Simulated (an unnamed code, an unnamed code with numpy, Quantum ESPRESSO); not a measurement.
# NaHO: band edges in two programs, part 4 of 4

How far can the band-edge numbers of NaHO be trusted? Compute them twice, with different programs.

Quantum ESPRESSO 7.5 and the unnamed code; DFT PBEsol, scalar-relativistic, plane waves, GBRV ultrasoft pseudopotentials (the session's first sound run).

So far. Step 6 (Deformation potentials, Quantum ESPRESSO): One per cent more volume, by uniform scaling, moves the gap of 3.36 eV by -35 meV. Step 7 (Zone-centre phonons and dielectric response, Quantum …): The principal values of the ε∞ are 2.40, 2.56 and 2.56. Mean Born charge (rows field, columns displacement), before the sum rule: Na1 1.02, H2 0.29, O3 -1.30 e.

### Step 8. Modes, infrared intensities and the static constant, Quantum ESPRESSO

The dynamical matrix is diagonalised with the sum rule, and the modes' dipoles give the ionic part of the static constant.

Input file dynmat.in:

```
&INPUT
  fildyn = 'g.dyn'
  asr    = 'simple'
  fileig = 'dynmat.eig'
  lperm  = .true.
/
```

Started as:

```bash
dynmat.x -in dynmat.in > dynmat.out
```

Numbers of over 12 decimals in the logs are rounded to 6 here.

The program printed:

```text
[banner, memory and clock lines left out]
Program DYNMAT v.7.5

     Reading Dynamical Matrix from file g.dyn
     ...Force constants read
     ...epsilon and Z* read
     A direction for q was not specified:TO-LO splitting will be absent

     Polarizability (A^3 units)
     multiply by 0.665377 for Clausius-Mossotti correction
         3.749340   -0.000000   -0.000000
        -0.000000    3.749340   -0.000000
        -0.000000   -0.000000    3.352024

     IR activities are in (D/A)^2/amu units

# mode   [cm-1]    [THz]      IR
    1     -0.00   -0.0000    0.0000
    2     -0.00   -0.0000    0.0000
    3      0.00    0.0000    0.0000
    4    142.80    4.2810    2.4037
    5    218.88    6.5619    4.3143
    6    218.88    6.5619    4.3143
    7    713.95   21.4037    2.4641
    8    713.95   21.4037    2.4641
    9   3737.21  112.0388    0.9833

Electronic dielectric permittivity tensor (relative, adimensional)
         2.563968   -0.000000   -0.000000
        -0.000000    2.563968   -0.000000
        -0.000000   -0.000000    2.398235

 ... with zone-center polar mode contributions
         9.281610    0.000000    0.000000
         0.000000    9.281610   -0.000000
         0.000000   -0.000000   10.748766

0     0.000000   0.000000   )
 (  0.000002   0.000000     0.999242   0.000000     0.000000   0.000000   )
 ( -0.000000   0.000000    -0.008301   0.000000    -0.000000   0.000000   )
     freq (    9) =     112.038828 [THz] =    3737.213027 [cm-1]
 (  0.000000   0.000000     0.000000   0.000000    -0.000096   0.000000   )
 (  0.000000   0.000000     0.000000   0.000000    -0.998012   0.000000   )
 ( -0.000000   0.000000    -0.000000   0.000000     0.063017   0.000000   )
 **************************************************************************
```

Unit eigenvectors of the mass-weighted matrix after the sum rule; no LO-TO term. The modes at Γ (shares of kinetic energy by element, %):

```
mode  frequency (cm⁻¹)     symmetry  Na %  H %  O %
   1               0.0  A_1 L_1 I+R    57    3   40
   2               0.0    E L_3 I+R    57    3   40
   3               0.0    E L_3 I+R    57    3   40
   4             142.8  A_1 L_1 I+R    43    3   54
   5             218.9    E L_3 I+R    39    1   60
   6             218.9    E L_3 I+R    39    1   60
   7             714.0    E L_3 I+R     3   97    0
   8             714.0    E L_3 I+R     3   97    0
   9            3737.2  A_1 L_1 I+R     0   94    6
```

Each mode apart, no LO-TO term. Lines of the infrared spectrum (strongest = 100):

```
position (cm⁻¹)  lines merged        label  IR intensity, relative
            143             1  A_1 L_1 I+R                      28
            219             2    E L_3 I+R                     100
            714             2    E L_3 I+R                      57
           3737             1  A_1 L_1 I+R                      11
```

ε₀ (ions relaxed, fixed cell):

```
 9.28  0.00  0.00
 0.00  9.28  0.00
 0.00  0.00 10.75
```

The highest mode in this list at Γ, 3737.2 cm⁻¹, is mostly motion of H (94 % of the kinetic energy). The infrared spectrum is led by the line at 219 cm⁻¹ (E L_3 I+R), followed by 714 (E L_3 I+R) and 143 (A_1 L_1 I+R).

### Step 9. Bands over the whole zone, the unnamed code

This step: DFT PBEsol, scalar-relativistic, plane waves, PAW (unnamed code).

Input file input.yaml:

```yaml
crystal:
  lattice:
    - [1.8785857217, 1.0846019721, 2.464247076]
    - [-1.8785857217, 1.0846019721, 2.464247076]
    - [0.0, -2.1692039443, 2.464247076]
  atoms:
    - { symbol: Na, position: [0.0188133632, 0.0188133632, 0.0188133632] }
    - { symbol: H, position: [0.6130442158, 0.6130442158, 0.6130442158] }
    - { symbol: O, position: [0.481347421, 0.481347421, 0.481347421] }
kpoints:
  mp_grid: { grid: [9, 9, 9] }
  band_path:
    path:
      - [[0.0, 0.0, 0.0], [0.5, 0.5, 0.5], [0.70418732, 0.29581268, 0.5]]
      - [[0.5, -0.29581268, 0.29581268], [0.5, 0.0, 0.0], [0.0, 0.0, 0.0], [0.39790634, -0.39790634, 0.0]]
      - [[0.60209366, 0.0, 0.39790634], [0.5, 0.0, 0.5], [0.0, 0.0, 0.0]]
    npoints: 8
hamiltonian:
  xc: pbesol
scf:
  occupations: { method: gaussian, width: 0.01 }
  n_extra_bands: 9
output:
  eigenvalues: true
  boltztrap: { nscf_kmesh: [12, 12, 12] }
checkpoint:
  read: start.run
  write: ck
  compress: false
  write_wavefunctions: false
  write_every: 100000
```

Started as:

```bash
dft run input.yaml --threads 4 --pin off --max-ram 9216MiB --backend cpu --events-out ev --progress --plain --runs-dir out
```

The program printed:

```text
Warning: checkpoint.read: basis.xc_grid differs: saved 2, current 1 (points along each axis for each point of the dense box; where the key is left out runs that use forces, runs that use the stress, dielectric runs by a finite field, finite-displacement phonons, runs of phonons.displacement_patterns under a GGA or a meta-GGA, phonons by method: dfpt, dielectric runs by the response, runs on support functions, runs on [...]
[...]
--- Band table (eV; the first three rows and the last of 85) ---
  k-point 0: bands = [... 4 lower, -15.0731, -1.1848, 2.0864, 2.0864, 5.4685, 15.2610, 15.2610, 15.7710, ... 5 higher]
  k-point 1: bands = [... 4 lower, -15.0253, -1.2736, 1.7961, 2.0745, 5.9125, 14.3060, 15.4095, 16.3376, ... 5 higher]
  k-point 2: bands = [... 4 lower, -14.9043, -1.5222, 1.2893, 2.0446, 6.8593, 13.1104, 15.7676, 16.8275, ... 5 higher]
  k-point 84: bands = [... 4 lower, -14.4674, -3.0784, 1.3980, 1.4813, 9.5081, 12.4083, 14.8933, 15.6256, ... 5 higher]
[key lines of the parts left out:]
SCF converged after 2 iterations
Free energy (F): -2053.701042 eV
Fermi energy:    3.777456 eV
```

It took 2 s on 4 threads; peak memory 0.31 GiB.

Numbers from this step:

```
free energy                         : -2053.7010 eV
energy per atom                     : -684.5670 eV
gap on the ground-state mesh        : 3.382 eV
direct gap on the ground-state mesh : 3.382 eV
```

The electronic bands at the labelled points (eV, zero at the Fermi level of the run; v1 is the highest filled band, c1 the lowest empty one):

```
     point     v3     v2     v1    c1
         Γ  -4.96  -1.69  -1.69  1.69
   halfway  -6.08  -2.01  -2.01  4.08
         T  -6.93  -2.29  -2.29  5.53
   halfway  -6.77  -2.46  -2.34  6.00
        H2  -6.38  -2.65  -2.52  6.64
jump to H0  -6.38  -2.65  -2.52  6.64
   halfway  -5.93  -2.90  -2.30  5.81
         L  -5.87  -3.04  -1.79  4.79
   halfway  -5.38  -2.60  -1.74  3.34
         Γ  -4.96  -1.69  -1.69  1.69
   halfway  -5.41  -2.96  -1.94  4.11
        S0  -6.14  -2.80  -2.30  6.29
jump to S2  -6.14  -2.80  -2.30  6.29
   halfway  -6.23  -2.61  -2.34  6.37
         F  -6.26  -2.53  -2.36  6.38
   halfway  -5.71  -2.26  -2.14  4.11
         Γ  -4.96  -1.69  -1.69  1.69
```

The electronic bands as a text plot (rows in eV; labels by their first letter):

```
    6.4 |             ++++++                       ++++++
    5.8 |          +++      +                    ++      +
    5.2 |       +++          ++                           +
    4.7 |      +               +++             ++
    4.1 |    ++                   ++          +            +
    3.5 |                           +        +
    3.0 |   +                        ++                     ++
    2.4 |  +                           +   ++                 +
    1.8 |++                             +++                    ++
    1.3 |
    0.7 |
    0.1 |
   -0.4 |
   -1.0 |
   -1.6 |***                   **************                 ***
   -2.1 |   ***********     ***      ***  *********************
   -2.7 |             ********    ***        **    *******
   -3.3 |                     ****             ****
   -3.8 |
   -4.4 |
   -4.9 |**                          *********                ***
   -5.5 |  **                     ***         ***          ***
   -6.1 |    **          *********               **********
   -6.6 |      **********
         Γ         T   H|H      L        Γ        S|S F         Γ
```

On this path the gap is direct, 3.38 eV, with the valence top at Γ and the conduction bottom at Γ.

### Step 10. Effective masses, the unnamed code

input.yaml, the sections that differ from step 9:

```yaml
kpoints:
  mp_grid: { grid: [9, 9, 9] }
output:
  eigenvalues: true
  eigenstates:
    kpoints:
      - [0.0, 0.0, 0.0]
      - [0.00239189, -0.00239189, 0.0]
      - [0.001380958, 0.001380958, -0.002761916]
      - [0.003137577, 0.003137577, 0.003137577]
      - [0.002667806, -0.000714837, -0.00195297]
      - [0.000714837, -0.002667806, 0.00195297]
      - [0.003909923, 0.00052728, 0.002218602]
      - [-0.00052728, -0.003909923, -0.002218602]
      [... 98 more points cut here ...]
# crystal, hamiltonian, scf, checkpoint: as in step 9
```

The program printed:

```text
[...]
Crystal: 3 atoms, lattice volume = 30.126 Å³
Basis set: ecut = 420 eV, 603 PW (Γ)
Bands: 17, of which v1, the nominal top of the filled ones, is band 8 counted from 1 (7 counted from 0)
Symmetry: 6 space group operations
[...]
k-points: 85 of 729 (time reversal used)
[...]
--- Band table (eV; the first three rows and the last of 85) ---
  k-point 0: bands = [... 4 lower, -15.0731, -1.1848, 2.0864, 2.0864, 5.4685, 15.2610, 15.2610, 15.7710, ... 5 higher]
  k-point 1: bands = [... 4 lower, -15.0253, -1.2736, 1.7961, 2.0745, 5.9125, 14.3060, 15.4095, 16.3376, ... 5 higher]
  k-point 2: bands = [... 4 lower, -14.9043, -1.5222, 1.2893, 2.0446, 6.8593, 13.1104, 15.7676, 16.8275, ... 5 higher]
  k-point 84: bands = [... 4 lower, -14.4674, -3.0784, 1.3980, 1.4813, 9.5081, 12.4083, 14.8933, 15.6256, ... 5 higher]
[key lines of the parts left out:]
SCF converged after 2 iterations
Free energy (F): -2053.701042 eV
Fermi energy:    3.777456 eV
```

Run time: 1.4 s. Hardware: 4 threads; peak memory 0.31 GiB.

Numbers from this step:

* gap: 3.382 eV
* least direct gap at the extrema: 3.382 eV

Principal masses from central differences at 0.008 and 0.03 1/Å; none where several bands meet, where no mass tensor could be fitted or where the gap at the point is too small for a parabola. Band extrema:

```
      band  point  k1  k2  k3  valleys in the zone  degeneracy  E - E_VBM (eV)  direct gap there (eV)  m1 (m_e)  m2 (m_e)  m3 (m_e)  DOS mass of one valley (m_e)  conductivity mass (m_e)  non-parabolicity (1/eV)
conduction      Γ   0   0   0                    1           1           3.382                  3.382     0.408     0.408     0.481                         0.431                     0.43                        -
   valence      Γ   0   0   0                    1           2               0                  3.382         -         -         -                             -                        -                        -
```

Cartesian directions of the cell. Directional masses, by row:

```
      band  point  branch from the edge  offset from the edge (eV)  m along 100 (m_e)  m along 010 (m_e)  m along 001 (m_e)  m along 110 (m_e)  m along 101 (m_e)  m along 011 (m_e)  m along 111 (m_e)
conduction      Γ                     1                          0              0.408              0.408              0.481              0.408              0.442              0.442               0.43
   valence      Γ                     1                          0               5.89                5.9               3.76                5.9               5.46               2.58               12.8
   valence      Γ                     2                          0              0.563              0.563               3.76              0.563               0.95               1.18              0.719
```

The refined gap is 3.382 eV, within a few meV of the value on the ground-state mesh.

### Step 11. Transport from the interpolated bands, the unnamed code

This step: DFT PBEsol, scalar-relativistic, plane waves, PAW (unnamed code with numpy post-processing).

This step gave:

```yaml
hole_density_of_states_mass_at_300_k: 8.28 m_e, all valleys
electron_density_of_states_mass_at_300_k: 0.433 m_e, all valleys; rough where light
gap_used: 3.382 eV
```

Mean of the diagonal. Table of Seebeck coefficient by n-type doping:

```
n-type doping (cm^-3)  300 K (μV/K)  600 K (μV/K)  900 K (μV/K)
               1.0e17          -584          -675          -729
               1.0e18          -386          -477          -531
               3.0e18          -294          -383          -436
               1.0e19          -197          -282          -334
               3.0e19             -          -195          -244
               1.0e20             -          -113          -153
               3.0e20         -31.7         -60.4           -88
               1.0e21         -11.6         -29.4           -44
```

Mean of the diagonal. Table of Seebeck coefficient by p-type doping:

```
p-type doping (cm^-3)  300 K (μV/K)  600 K (μV/K)  900 K (μV/K)
               1.0e17           966          1054          1095
               1.0e18           768           855           897
               3.0e18           673           761           802
               1.0e19           570           657           698
               3.0e19           475           562           604
               1.0e20           373           459           500
               3.0e20           281           365           406
               1.0e21           188           264           303
```

Settings: bands on 12×12×12 points, 1105 star functions (5 a point), sums on 63×63×63; no shift of the gap.

The thermal density-of-states mass of electrons, 0.43 mₑ, agrees with 0.43 mₑ from the curvature and the valley count.

### Step 12. Deformation potentials, the unnamed code

Numbers from this step:

* modulus for uniform scaling (Voigt): 31.7 GPa
* conduction volume potential: -1.942 eV, from the deepest semicore band
* valence volume potential: 1.606 eV, from the deepest semicore band
* longitudinal constants: 35.2, 35.2, 48.8 GPa, along x, y and z of the run's Cartesian frame, ions relaxed
* effective acoustic potentials: 1.87, 1.73 eV, electrons and holes, as the scattering model takes them: the volume part, with a shear part where a uniaxial potential or b and d were obtained; below cubic symmetry the r.m.s. over the strain directions that were run, each counted once
* bulk modulus: 30.8 GPa
* volume deformation potential of the gap: -3.548 eV, dE_gap/dlnV
* pressure coefficient of the gap: 109.8 meV/GPa

Central differences at +-0.005; hydro per unit volume strain; mean over a degenerate set; potential at the nuclei: smooth potential under a Gaussian of 0.2 Å, mean over atoms; neither reference gives absolute potentials. Deformation, by row:

```
strain        band  point  kx (Å⁻¹)  ky (Å⁻¹)  kz (Å⁻¹)  dE/d(strain), from the electrostatic potential at the nuclei (eV)  the same from the deepest semicore band (eV)  lowest branch less the mean (eV)  highest branch less the mean (eV)
 hydro  conduction      Γ         0         0         0                                                             -3.618                                        -1.942                                 -                                  -
 hydro     valence      Γ         0         0         0                                                             -0.069                                         1.606                                 0                                  0
    xx  conduction      Γ         0         0         0                                                             -4.054                                        -1.783                                 -                                  -
    xx     valence      Γ         0         0         0                                                             -0.089                                         2.182                            -0.729                              0.729
    zz  conduction      Γ         0         0         0                                                             -2.543                                        -1.948                                 -                                  -
    zz     valence      Γ         0         0         0                                                              0.224                                         0.819                                 0                                  0
```

One per cent more volume, by uniform scaling, moves the gap of 3.38 eV by -35 meV.

### Step 13. Zone-centre phonons and dielectric response, the unnamed code

The force constants come from the linear response of the density to a displacement.

This step: DFT PBEsol, scalar-relativistic, plane waves, PAW (unnamed code).

input.yaml, the sections that differ from step 10:

```yaml
scf:
  occupations: { method: fixed }
output:
  eigenvalues: true
phonons:
  method: dfpt
  dielectric: true
  rigid_motions: translations
# crystal, kpoints, hamiltonian: as in step 10
# checkpoint: removed
```

The program printed:

```text
[...]
Crystal: 3 atoms, lattice volume = 30.126 Å³
Basis set: ecut = 420 eV, 603 PW (Γ), exchange–correlation on 48×48×48 points (8 copies of the dense FFT grid, shifted against one another)
Bands: 12, of which v1, the nominal top of the filled ones, is band 8 counted from 1 (7 counted from 0)
Symmetry: 6 space group operations
k-points: 205 of 729 (irreducible under 2 space group operations, time reversal used)
[...]
optical modes at Γ + LO–TO along q̂ = [1.0000, 0.0000, 0.0000]:
      ω (cm⁻¹)  modes    IR ((D/Å)²/amu)
[...]
optical modes at Γ + LO–TO along q̂ = [0.0000, 1.0000, 0.0000]:
      ω (cm⁻¹)  modes    IR ((D/Å)²/amu)
[...]
optical modes at Γ + LO–TO along q̂ = [0.0000, 0.0000, 1.0000]:
      ω (cm⁻¹)  modes    IR ((D/Å)²/amu)
        213.68      2             8.5683
        300.55      1             2.3869
        710.22      2             5.0084
       3646.89      1             0.8044
[key lines of the parts left out:]
SCF converged after 8 iterations
Free energy (F): -2053.701023 eV
Fermi energy:    2.086358 eV
```

It took 12 s on 4 threads; peak memory 0.51 GiB; 46 s of CPU time.

Numbers from this step:

```
VBM k       : 0, 0, 0
CBM k       : 0, 0, 0
point group : 3m
```

ε∞:

```
2.56 0.00 0.00
0.00 2.56 0.00
0.00 0.00 2.37
```

ε₀ (ions relaxed, fixed cell):

```
 9.55  0.00  0.00
 0.00  9.55  0.00
 0.00  0.00 11.30
```

Born charge (rows field, columns displacement) (e), principal values of the symmetric part by kind of site:

```
atom  atoms with these values    low  middle   high   mean
 Na1                        1   1.01    1.02   1.02   1.01
  H2                        1   0.12    0.36   0.36   0.28
  O3                        1  -1.38   -1.38  -1.13  -1.30
```

In full for Na1:

```
1.02 0.00 0.00
0.00 1.02 0.00
0.00 0.00 1.01
```

The ions raise the dielectric constant from 2.50 to 10.1, as means over the axes. At Γ itself the modes leave out the LO-TO term; with it the longitudinal polar modes lie above their transverse partners.

### Step 14. Outcome

| Property | Result |
| --- | --- |
| gap | 3.36 (Quantum ESPRESSO), 3.38 (unnamed code) eV |
| electron conductivity mass | 0.428 (Quantum ESPRESSO), 0.43 (unnamed code) mₑ |
| Seebeck, n-type 1e19 cm⁻³, 300 K | -196 (Quantum ESPRESSO), -197 (unnamed code) µV/K |
| Seebeck, p-type 1e19 cm⁻³, 300 K | 565 (Quantum ESPRESSO), 570 (unnamed code) µV/K |
| volume deformation potential of the gap | -3.47 (Quantum ESPRESSO), -3.55 (unnamed code) eV |
| pressure coefficient of the gap | 103 (Quantum ESPRESSO), 110 (unnamed code) meV/GPa |
| bulk modulus | 32.2 (Quantum ESPRESSO), 30.8 (unnamed code) GPa |
| ε∞ | 2.51 (Quantum ESPRESSO), 2.50 (unnamed code) |
| static dielectric constant | 9.77 (Quantum ESPRESSO), 10.1 (unnamed code) |

**Reading.** The gaps differ by 25 meV. Among the quantities of the table that exceed 0.2 in their units, and the masses, the largest relative difference is in the pressure coefficient of the gap (6 %), and the median over these 9 is 0.9 %. The programs use different potentials, which explains part of the differences. Potentials of a single edge depend on each program's reference level, so only differences of edges are ranked here. The runs shown took (CPU time) 59 s in the unnamed code, on shared hosts. The structure was relaxed in Quantum ESPRESSO beforehand. The strained runs behind the potentials are not shown. Semilocal functionals usually give gaps that are too small, and light masses that are too light along with them. An elastic constant combination is negative: this structure is mechanically unstable. Heavy hole masses rest on level differences of a few meV, which the changing plane-wave count disturbs at this cutoff; they can be off by a quarter. Below cubic symmetry pressure strains the axes unequally, so the pressure coefficient is built from the potentials along the axes and differs from −a/B.

[Launcher and loader lines and one remark on files are left out of these logs.]

[Logs are printed without paths, hosts, clocks, repeated set-up lines and the standing remarks that a program may print on its own settings, such as how far it seeks lower states.]

[Hosts, paths, dates, database ids (printed as entryN), source tags and the programs' standing remarks are cut or masked in the printed files.]
